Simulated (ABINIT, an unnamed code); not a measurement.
# Na2H6Pt (Fm-3m): G0W0 with ABINIT, start to end, part 2 of 3

Aim: the G0W0 gap of Na2H6Pt (Fm-3m) on LDA, step by step.

ABINIT 10.8.3.22 (patched build); LDA and many-body steps on it, plane waves. Known limits of the many-body steps: not at the basis limit; no spin polarisation; d states lean on the start; no spin-orbit coupling; coarse k mesh.

So far. Step 2 (Ground state): The gap is indirect, with the least direct gap 0.81 eV higher.

## Step 3: Bands along the symmetry lines

Level of this step: DFT, LDA, plane waves, norm-conserving pseudopotentials (ABINIT).

Levels along a band path, at the cheap level, show where the edges lie and whether the meshes to come will hold them.

Input file run.abi:

```
acell 3*1.0 Angstrom
rprim 
  0.000000000000 3.629315950000 3.629315950000
  3.629315950000 0.000000000000 3.629315950000
  3.629315950000 3.629315950000 0.000000000000
ntypat 3
znucl 11 1 78
natom 9
typat 1 1 2 2 2 2 2 2 3
xred 
  0.750000000000 0.750000000000 0.750000000000
  0.250000000000 0.250000000000 0.250000000000
  0.774464350000 0.774464350000 0.225535650000
  0.225535650000 0.774464350000 0.225535650000
  0.774464350000 0.225535650000 0.225535650000
  0.225535650000 0.225535650000 0.774464350000
  0.774464350000 0.225535650000 0.774464350000
  0.225535650000 0.774464350000 0.774464350000
  0.000000000000 0.000000000000 0.000000000000
pp_dirpath "pseudos"
pseudos "Na.upf, H.upf, Pt.upf"
ecut 38
iscf -2
irdden 1
kptopt 0
nkpt 26
kpt 
  0.00000000 0.00000000 0.00000000
  0.12500000 0.00000000 0.12500000
  0.25000000 0.00000000 0.25000000
  0.37500000 0.00000000 0.37500000
  0.50000000 0.00000000 0.50000000
  0.53125000 0.06250000 0.53125000
  0.56250000 0.12500000 0.56250000
  0.59375000 0.18750000 0.59375000
  0.62500000 0.25000000 0.62500000
  0.37500000 0.37500000 0.75000000
  0.28125000 0.28125000 0.56250000
  0.18750000 0.18750000 0.37500000
  0.09375000 0.09375000 0.18750000
  0.00000000 0.00000000 0.00000000
  0.12500000 0.12500000 0.12500000
  0.25000000 0.25000000 0.25000000
  0.37500000 0.37500000 0.37500000
  0.50000000 0.50000000 0.50000000
  0.50000000 0.43750000 0.56250000
  0.50000000 0.37500000 0.62500000
  0.50000000 0.31250000 0.68750000
  0.50000000 0.25000000 0.75000000
  0.50000000 0.18750000 0.68750000
  0.50000000 0.12500000 0.62500000
  0.50000000 0.06250000 0.56250000
  0.50000000 0.00000000 0.50000000
istwfk *1
nband 28
nbdbuf 2
tolwfr 1e-08
nstep 40
prtwf 0
prtvol 0
indata_prefix "in"
outdata_prefix "out"
tmpdata_prefix "tmp"
```

Started as:

```console
abinit run.abi > log
```

Numbers of over 12 decimals in the logs are rounded to 6 here.

The log of the run:

```text
.Version 10.8.3.22 of ABINIT. v10.8.2 released Aug 2026.

 Symmetries : space group Fm -3 m (#225); Bravais cF (face-center cubic)
[... echo of the input left out ...]
== DATASET  1 ==================================================================
-   mpi_nproc: 1, omp_nthreads: -1 (-1 if OMP is not activated)

--- !DatasetInfo
iteration_state: {dtset: 1, }
dimensions: {natom: 9, nkpt: 26, mband: 28, nsppol: 1, nspinor: 1, nspden: 1, mpw: 7261, }
cutoff_energies: {ecut:  38.0, pawecutdg:  -1.0, }
electrons: {nelect:   4.20000000E+01, charge:   0.00000000E+00, occopt:   1.00000000E+00, tsmear:   1.00000000E-02, }

 Real(R)+Recip(G) space primitive vectors, cartesian coordinates (Bohr,Bohr^-1):
 R(1)=  0.0000000  6.8584132  6.8584132  G(1)= -0.0729032  0.0729032  0.0729032
 R(2)=  6.8584132  0.0000000  6.8584132  G(2)=  0.0729032 -0.0729032  0.0729032
 R(3)=  6.8584132  6.8584132  0.0000000  G(3)=  0.0729032  0.0729032 -0.0729032
 Unit cell volume ucvol=  6.4520976E+02 bohr^3
 Angles (23,13,12)=  6.00000000E+01  6.00000000E+01  6.00000000E+01 degrees

 getcut: wavevector=  0.0000  0.0000  0.0000  ngfft=  54  54  54
         ecut(hartree)=     38.000   => boxcut(ratio)=   2.00700

--- Pseudopotential description ------------------------------------------------
- Na Generated using ONCVPSP code by D. R. Hamann
- 11.00000   9.00000  180309                  znucl, zion, pspdat
12 -1012 1 -1 1968                            pspcod,pspxc,lmax,lloc,mmax
     nproj     2     2     0     0
  pspatm : epsatm=    9.37365322
         --- l  ekb(1:nproj) -->
             0    2.664741   -0.674314
             1   -6.796556   -2.419774
 pspatm: atomic psp has been read  and splines computed

- H Generated using ONCVPSP code by D. R. Hamann
-  1.00000   1.00000  180309                  znucl, zion, pspdat
12 -1012 1 -1 1180                            pspcod,pspxc,lmax,lloc,mmax
     nproj     2     1     0     0
  pspatm : epsatm=    0.35439867
         --- l  ekb(1:nproj) -->
             0   -1.665338   -0.519510
             1   -0.275071
 pspatm: atomic psp has been read  and splines computed

- Pt Generated using ONCVPSP code by D. R. Hamann
- 78.00000  18.00000  180309                  znucl, zion, pspdat
12 -1012 3 -1 1340                            pspcod,pspxc,lmax,lloc,mmax
     nproj     2     2     2     2
  pspatm : epsatm=   26.53268550
         --- l  ekb(1:nproj) -->
[...]
pspatm: atomic psp has been read  and splines computed

--------------------------------------------------------------------------------

================================================================================
 prteigrs : about to open file out_EIG
 Non-SCF case, kpt    1 (  0.00000  0.00000  0.00000), residuals and eigenvalues=
  3.65E-09  2.03E-09  3.12E-09  5.18E-09  2.28E-09  2.85E-09  1.73E-09  3.23E-09
[...]
Non-SCF case, kpt   26 (  0.50000  0.00000  0.50000), residuals and eigenvalues=
[...]
-1.7843E-01 -1.5772E-01 -1.4913E-01 -5.2532E-02 -4.8561E-02 -3.7281E-02
 -3.7281E-02 -1.8593E-02 -1.8593E-02  1.3263E-01  2.5621E-01  3.0497E-01
[...]
--- !ResultsGS
iteration_state: {dtset: 1, }
comment   : Summary of ground state results
lattice_vectors:
- [  0.0000000,   6.8584132,   6.8584132, ]
- [  6.8584132,   0.0000000,   6.8584132, ]
- [  6.8584132,   6.8584132,   0.0000000, ]
lattice_lengths: [   9.69926,    9.69926,    9.69926, ]
lattice_angles: [ 60.000,  60.000,  60.000, ] # degrees, (23, 13, 12)
lattice_volume:   6.4520976E+02
convergence: {deltae:  0.000E+00, res2:  0.000E+00, residm:  9.981E-09, diffor:  0.000E+00, }
etotal    :  -2.25490342E+02
entropy   :   0.00000000E+00
fermie    :   1.13493423E-02
cartesian_stress_tensor: null
pressure_GPa: null
xred      :
- [  7.5000E-01,   7.5000E-01,   7.5000E-01, Na]
- [  2.5000E-01,   2.5000E-01,   2.5000E-01, Na]
- [  7.7446E-01,   7.7446E-01,   2.2554E-01,  H]
- [  2.2554E-01,   7.7446E-01,   2.2554E-01,  H]
- [  7.7446E-01,   2.2554E-01,   2.2554E-01,  H]
- [  2.2554E-01,   2.2554E-01,   7.7446E-01,  H]
- [  7.7446E-01,   2.2554E-01,   7.7446E-01,  H]
- [  2.2554E-01,   7.7446E-01,   7.7446E-01,  H]
- [  0.0000E+00,   0.0000E+00,   0.0000E+00, Pt]
cartesian_forces: null
force_length_stats: {min: null, max: null, mean: null, }

 Integrated electronic density in atomic spheres:
 ------------------------------------------------
 Atom  Sphere_radius  Integrated_density
[...]
================================================================================

 ----iterations are completed or convergence reached----

 Mean square residual over all n,k,spin=   48.824E-10; max=  99.815E-10
 reduced coordinates (array xred) for    9 atoms
[...]
0.225535650000      0.774464350000      0.774464350000
       0.000000000000      0.000000000000      0.000000000000

 cartesian coordinates (angstrom) at end:
[...]
length scales=  1.889726125908  1.889726125908  1.889726125908 bohr
              =  1.000000000000  1.000000000000  1.000000000000 angstroms
 prteigrs : about to open file out_EIG
 Eigenvalues (hartree) for nkpt=  26  k points:
 kpt#   1, nband= 28, wtk=  1.00000, kpt=  0.0000  0.0000  0.0000 (reduced coord)
[...]
kpt#   2, nband= 28, wtk=  1.00000, kpt=  0.1250  0.0000  0.1250 (reduced coord)
[...]
kpt#   3, nband= 28, wtk=  1.00000, kpt=  0.2500  0.0000  0.2500 (reduced coord)
[...]
kpt#  25, nband= 28, wtk=  1.00000, kpt=  0.5000  0.0625  0.5625 (reduced coord)
[...]
0.32580    0.39309    0.39494    0.40833
 kpt#  26, nband= 28, wtk=  1.00000, kpt=  0.5000  0.0000  0.5000 (reduced coord)
[...]
-0.77466   -0.77360   -0.77360   -0.77350   -0.17843   -0.15772   -0.14913   -0.05253
  -0.04856   -0.03728   -0.03728   -0.01859   -0.01859    0.13263    0.25621    0.30497
   0.32789    0.39355    0.39355    0.41493

== END DATASET(S) ==============================================================
================================================================================

 -outvars: echo values of variables after computation  --------
            nband          28
             nkpt          26
          spgroup         225
 [... the other variables as echoed above ...]

 Calculation completed.
```

This step gave:

- gap: 3.283 eV
- k of the valence top: 0.1875, 0.1875, 0.375
- k of the conduction bottom: 0.5, 0, 0.5
- least direct gap: 4.115 eV

The gap is 3.283 eV, −0.017 eV from the run before at this level.

Electronic bands along the path, in eV, zero at the top of the highest filled band:

| point | band 18 | band 19 | band 20 | band 21 | band 22 | band 23 | band 24 | band 25 |
| --- | --- | --- | --- | --- | --- | --- | --- | --- |
| Γ | -1.52 | -0.25 | -0.25 | -0.25 | 5.58 | 7.25 | 7.25 | 8.20 |
| halfway | -1.47 | -0.95 | -0.51 | -0.51 | 4.61 | 7.17 | 7.33 | 7.53 |
| X | -1.34 | -1.34 | -0.83 | -0.83 | 3.28 | 6.65 | 7.97 | 8.60 |
| halfway | -1.35 | -1.30 | -0.98 | -0.75 | 3.52 | 6.79 | 7.52 | 8.49 |
| U | -1.36 | -1.25 | -1.17 | -0.53 | 4.05 | 6.71 | 7.20 | 8.23 |
| jump to K | -1.36 | -1.25 | -1.17 | -0.53 | 4.05 | 6.71 | 7.20 | 8.23 |
| halfway | -1.46 | -1.35 | -0.57 | 0.00 | 5.67 | 5.89 | 7.02 | 7.64 |
| Γ | -1.52 | -0.25 | -0.25 | -0.25 | 5.58 | 7.25 | 7.25 | 8.20 |
| halfway | -1.48 | -1.23 | -0.15 | -0.15 | 6.17 | 6.17 | 6.49 | 7.61 |
| L | -1.43 | -1.43 | -0.06 | -0.06 | 5.60 | 5.60 | 6.62 | 6.95 |
| halfway | -1.41 | -1.40 | -0.63 | -0.31 | 4.82 | 5.87 | 7.38 | 7.83 |
| W | -1.34 | -1.09 | -1.09 | -0.96 | 4.48 | 6.06 | 7.63 | 7.63 |
| halfway | -1.34 | -1.27 | -0.91 | -0.90 | 3.75 | 6.92 | 7.09 | 8.35 |
| X | -1.34 | -1.34 | -0.83 | -0.83 | 3.28 | 6.65 | 7.97 | 8.60 |

## Step 4: Empty states on the mesh, 2×2×2 mesh, 73 bands

The sums over transitions need many empty states on a uniform mesh; this step solves for them.

Input file run.abi:

```
acell 3*1.0 Angstrom
rprim 
  0.000000000000 3.629315950000 3.629315950000
  3.629315950000 0.000000000000 3.629315950000
  3.629315950000 3.629315950000 0.000000000000
ntypat 3
znucl 11 1 78
natom 9
typat 1 1 2 2 2 2 2 2 3
xred 
  0.750000000000 0.750000000000 0.750000000000
  0.250000000000 0.250000000000 0.250000000000
  0.774464350000 0.774464350000 0.225535650000
  0.225535650000 0.774464350000 0.225535650000
  0.774464350000 0.225535650000 0.225535650000
  0.225535650000 0.225535650000 0.774464350000
  0.774464350000 0.225535650000 0.774464350000
  0.225535650000 0.774464350000 0.774464350000
  0.000000000000 0.000000000000 0.000000000000
pp_dirpath "pseudos"
pseudos "Na.upf, H.upf, Pt.upf"
ecut 38
ngkpt 2 2 2
nshiftk 1
shiftk 0 0 0
kptopt 1
chksymbreak 0
iscf -2
irdden 1
istwfk *1
nband 73
nbdbuf 6
tolwfr 1e-09
nstep 60
prtvol 0
indata_prefix "in"
outdata_prefix "out"
tmpdata_prefix "tmp"
```

Started as:

```console
abinit run.abi > log
```

The log of the run:

```text
.Version 10.8.3.22 of ABINIT. v10.8.2 released Aug 2026.

 Symmetries : space group Fm -3 m (#225); Bravais cF (face-center cubic)
[... echo of the input left out ...]
== DATASET  1 ==================================================================
-   mpi_nproc: 1, omp_nthreads: -1 (-1 if OMP is not activated)

--- !DatasetInfo
iteration_state: {dtset: 1, }
dimensions: {natom: 9, nkpt: 3, mband: 73, nsppol: 1, nspinor: 1, nspden: 1, mpw: 7239, }
cutoff_energies: {ecut:  38.0, pawecutdg:  -1.0, }
electrons: {nelect:   4.20000000E+01, charge:   0.00000000E+00, occopt:   1.00000000E+00, tsmear:   1.00000000E-02, }

 Real(R)+Recip(G) space primitive vectors, cartesian coordinates (Bohr,Bohr^-1):
 R(1)=  0.0000000  6.8584132  6.8584132  G(1)= -0.0729032  0.0729032  0.0729032
 R(2)=  6.8584132  0.0000000  6.8584132  G(2)=  0.0729032 -0.0729032  0.0729032
 R(3)=  6.8584132  6.8584132  0.0000000  G(3)=  0.0729032  0.0729032 -0.0729032
 Unit cell volume ucvol=  6.4520976E+02 bohr^3
 Angles (23,13,12)=  6.00000000E+01  6.00000000E+01  6.00000000E+01 degrees

 getcut: wavevector=  0.0000  0.0000  0.0000  ngfft=  54  54  54
         ecut(hartree)=     38.000   => boxcut(ratio)=   2.00700

--- Pseudopotential description ------------------------------------------------
- Na Generated using ONCVPSP code by D. R. Hamann
- 11.00000   9.00000  180309                  znucl, zion, pspdat
12 -1012 1 -1 1968                            pspcod,pspxc,lmax,lloc,mmax
     nproj     2     2     0     0
  pspatm : epsatm=    9.37365322
         --- l  ekb(1:nproj) -->
             0    2.664741   -0.674314
             1   -6.796556   -2.419774
 pspatm: atomic psp has been read  and splines computed

- H Generated using ONCVPSP code by D. R. Hamann
-  1.00000   1.00000  180309                  znucl, zion, pspdat
12 -1012 1 -1 1180                            pspcod,pspxc,lmax,lloc,mmax
     nproj     2     1     0     0
  pspatm : epsatm=    0.35439867
         --- l  ekb(1:nproj) -->
             0   -1.665338   -0.519510
             1   -0.275071
 pspatm: atomic psp has been read  and splines computed

- Pt Generated using ONCVPSP code by D. R. Hamann
- 78.00000  18.00000  180309                  znucl, zion, pspdat
12 -1012 3 -1 1340                            pspcod,pspxc,lmax,lloc,mmax
     nproj     2     2     2     2
  pspatm : epsatm=   26.53268550
         --- l  ekb(1:nproj) -->
[...]
pspatm: atomic psp has been read  and splines computed

--------------------------------------------------------------------------------

================================================================================
 prteigrs : about to open file out_EIG
 Non-SCF case, kpt    1 (  0.00000  0.00000  0.00000), residuals and eigenvalues=
  8.79E-10  2.57E-10  2.88E-10  5.48E-10  3.28E-10  5.42E-10  3.36E-10  2.57E-10
[...]
1.38E-06
 -3.5674E+00 -1.8786E+00 -1.8786E+00 -1.8786E+00 -1.7843E+00 -1.7842E+00
 -7.7452E-01 -7.7452E-01 -7.7452E-01 -7.7369E-01 -7.7369E-01 -7.7369E-01
 -2.1577E-01 -1.5236E-01 -1.5236E-01 -4.4000E-02 -4.4000E-02 -4.4000E-02
[...]
1.0935E+00  1.0935E+00  1.1215E+00  1.1215E+00  1.1594E+00  1.1594E+00
  1.1594E+00  1.1669E+00  1.1669E+00  1.1669E+00  1.2062E+00  1.2062E+00
  1.2062E+00
 prteigrs : prtvol=0 or 1, do not print more k-points.

--- !ResultsGS
iteration_state: {dtset: 1, }
comment   : Summary of ground state results
lattice_vectors:
- [  0.0000000,   6.8584132,   6.8584132, ]
- [  6.8584132,   0.0000000,   6.8584132, ]
- [  6.8584132,   6.8584132,   0.0000000, ]
lattice_lengths: [   9.69926,    9.69926,    9.69926, ]
lattice_angles: [ 60.000,  60.000,  60.000, ] # degrees, (23, 13, 12)
lattice_volume:   6.4520976E+02
convergence: {deltae:  0.000E+00, res2:  0.000E+00, residm:  9.893E-10, diffor:  0.000E+00, }
etotal    :  -2.25490342E+02
entropy   :   0.00000000E+00
fermie    :   1.13493423E-02
cartesian_stress_tensor: null
pressure_GPa: null
xred      :
- [  7.5000E-01,   7.5000E-01,   7.5000E-01, Na]
- [  2.5000E-01,   2.5000E-01,   2.5000E-01, Na]
- [  7.7446E-01,   7.7446E-01,   2.2554E-01,  H]
- [  2.2554E-01,   7.7446E-01,   2.2554E-01,  H]
- [  7.7446E-01,   2.2554E-01,   2.2554E-01,  H]
- [  2.2554E-01,   2.2554E-01,   7.7446E-01,  H]
- [  7.7446E-01,   2.2554E-01,   7.7446E-01,  H]
- [  2.2554E-01,   7.7446E-01,   7.7446E-01,  H]
- [  0.0000E+00,   0.0000E+00,   0.0000E+00, Pt]
cartesian_forces: null
force_length_stats: {min: null, max: null, mean: null, }

 Integrated electronic density in atomic spheres:
 ------------------------------------------------
 Atom  Sphere_radius  Integrated_density
[...]
================================================================================

 ----iterations are completed or convergence reached----

 Mean square residual over all n,k,spin=   45.082E-11; max=  98.932E-11
 reduced coordinates (array xred) for    9 atoms
[...]
0.225535650000      0.774464350000      0.774464350000
       0.000000000000      0.000000000000      0.000000000000

 cartesian coordinates (angstrom) at end:
    1      5.443974     5.443974     5.443974
    2      1.814658     1.814658     1.814658
    3      3.629316     3.629316     5.621552
[...]
8      5.621552     3.629316     3.629316
    9      0.000000     0.000000     0.000000
 length scales=  1.889726125908  1.889726125908  1.889726125908 bohr
              =  1.000000000000  1.000000000000  1.000000000000 angstroms
 prteigrs : about to open file out_EIG
 Eigenvalues (hartree) for nkpt=   3  k points:
 kpt#   1, nband= 73, wtk=  0.12500, kpt=  0.0000  0.0000  0.0000 (reduced coord)
[...]
1.07819    1.07819    1.07819    1.09349    1.09349    1.09349    1.12146    1.12146
   1.15942    1.15942    1.15942    1.16693    1.16693    1.16693    1.20624    1.20624
   1.20624
 prteigrs : prtvol=0 or 1, do not print more k-points.

== END DATASET(S) ==============================================================
================================================================================

 -outvars: echo values of variables after computation  --------
            nband          73
             nkpt           3
          spgroup         225
 [... the other variables as echoed above ...]

 Calculation completed.
```

This step gave:

* gap: 3.341 eV
* k of the valence top: 0.5, 0, 0
* k of the conduction bottom: 0.5, 0.5, 0
* least direct gap: 4.115 eV
* k points computed: 3
* lowest point of the top converged band, above the valence top: 31.28 eV

On this mesh the gap is 3.341 eV. The earlier step found 3.300 eV, so this mesh misses an edge.

## Step 5: Screening, 2×2×2 mesh, 67 bands, screening to 98 eV

The RPA dielectric matrix is built and inverted for each q.

This step: RPA screening on LDA, plane waves, norm-conserving pseudopotentials.

Edit run.abi of step 4 so:

```diff
@@ -27,10 +27,11 @@
 chksymbreak 0
-iscf -2
-irdden 1
 istwfk *1
-nband 73
-nbdbuf 6
-tolwfr 1e-09
-nstep 60
-prtvol 0
+occopt 1
+irdwfk 1
+optdriver 3
+nband 67
+ecuteps 3.6
+inclvkb 2
+awtr 1
+symchi 1
 indata_prefix "in"
```

Started as:

```console
abinit run.abi > log
```

The log of the run:

```text
.Version 10.8.3.22 of ABINIT. v10.8.2 released Aug 2026.

 Symmetries : space group Fm -3 m (#225); Bravais cF (face-center cubic)
[... echo of the input left out ...]
== DATASET  1 ==================================================================
-   mpi_nproc: 1, omp_nthreads: -1 (-1 if OMP is not activated)

--- !DatasetInfo
iteration_state: {dtset: 1, }
dimensions: {natom: 9, nkpt: 3, mband: 67, nsppol: 1, nspinor: 1, nspden: 1, mpw: 7239, }
cutoff_energies: {ecut:  38.0, pawecutdg:  -1.0, }
electrons: {nelect:   4.20000000E+01, charge:   0.00000000E+00, occopt:   1.00000000E+00, tsmear:   1.00000000E-02, }

 SCREENING: Calculation of the susceptibility and dielectric matrices

 Based on a program developped by R.W. Godby, V. Olevano, G. Onida, and L. Reining.
 Incorporated in ABINIT by V. Olevano, G.-M. Rignanese, and M. Torrent.
.Using double precision arithmetic ; gwpc =  8

[... cell and pseudopotentials left out ...]
--------------------------------------------------------------------------------

 ==== K-mesh for the wavefunctions ====
 Number of points in the irreducible wedge :     3
[... list of points left out ...]
 Together with 48 symmetry operations and time-reversal symmetry
 yields     8 points in the full Brillouin Zone.

 ==== Q-mesh for the screening function ====
 Number of points in the irreducible wedge :     3
[... list of points left out ...]
 Together with 48 symmetry operations and time-reversal symmetry
 yields     8 points in the full Brillouin Zone.

 setmesh: FFT mesh size selected  =    36x   36x   36
          total number of points  =        46656

 vcoul_init : cutoff-mode = AUXILIARY_FUNCTION
 q-points for optical limit:   1
     1)      0.000010    0.000020    0.000030

- screening: taking advantage of time-reversal symmetry
- Maximum band index for partially occupied states nbvw = 21
- Remaining bands to be divided among processors   nbcw = 46
- Number of bands treated by each node ~46

 Number of electrons calculated from density =   42.0000; Expected =   42.0000
 average of density, n =  0.065095
 r_s =    1.5421
 omega_plasma =   24.6110 [eV]

 calculating chi0 at frequencies [eV] :
  1    0.000000E+00    0.000000E+00
  2    0.000000E+00    2.461103E+01

--------------------------------------------------------------------------------
  q-point number  1        q = ( 0.000000, 0.000000, 0.000000) [r.l.u.]
--------------------------------------------------------------------------------
[... chi0 elements left out ...]
 For q-point:  0.000010 0.000020 0.000030
  dielectric constant =   4.1060
  dielectric constant without local fields =   5.0800

  Average fulfillment of the sum rule on Im[epsilon] for q-point    1 :     35.60  [%]
[... wings left out ...]
  q-point number  2        q = ( 0.500000, 0.000000, 0.000000) [r.l.u.]
--------------------------------------------------------------------------------
[... chi0 elements left out ...]
  Average fulfillment of the sum rule on Im[epsilon] for q-point    2 :     42.74  [%]

 [... 1 further q-points ...]
```

This step gave:

* ε∞ with local fields, on this mesh, along the program's q direction: 4.106
* the same without local fields: 5.08
* plasma frequency: 24.61 eV
* plane waves in the screening matrix: 181

Local fields lower ε∞ by 19 %. On a Γ-centred mesh this coarse the value itself is usually too large, while a short band sum pulls it down.

(Continued in part 3 of 3.)

[Paths, hosts, dates, memory and timing lines, banners, echoed tables and standing remarks are left out of the program output.]

[Logs are printed without paths, hosts, clocks, repeated set-up lines and the standing remarks that a program may print on its own settings, such as how far it seeks lower states.]

[Runs of the session that timed out or met a known fault of the program may be left out.]

[Hosts, paths, dates, database ids (printed as entryN), source tags and the programs' standing remarks are cut or masked in the printed files.]

[G0W0 gaps are taken among the corrected bands and points alone; a level outside them can change the order at an edge.]

[Where the unnamed code stands beside ABINIT at settings called matched, ABINIT's density can come from a denser mesh and the files from another edition; pairs whose starting gaps differed by over 0.03 eV were left out, so agreement reads better than it is.]
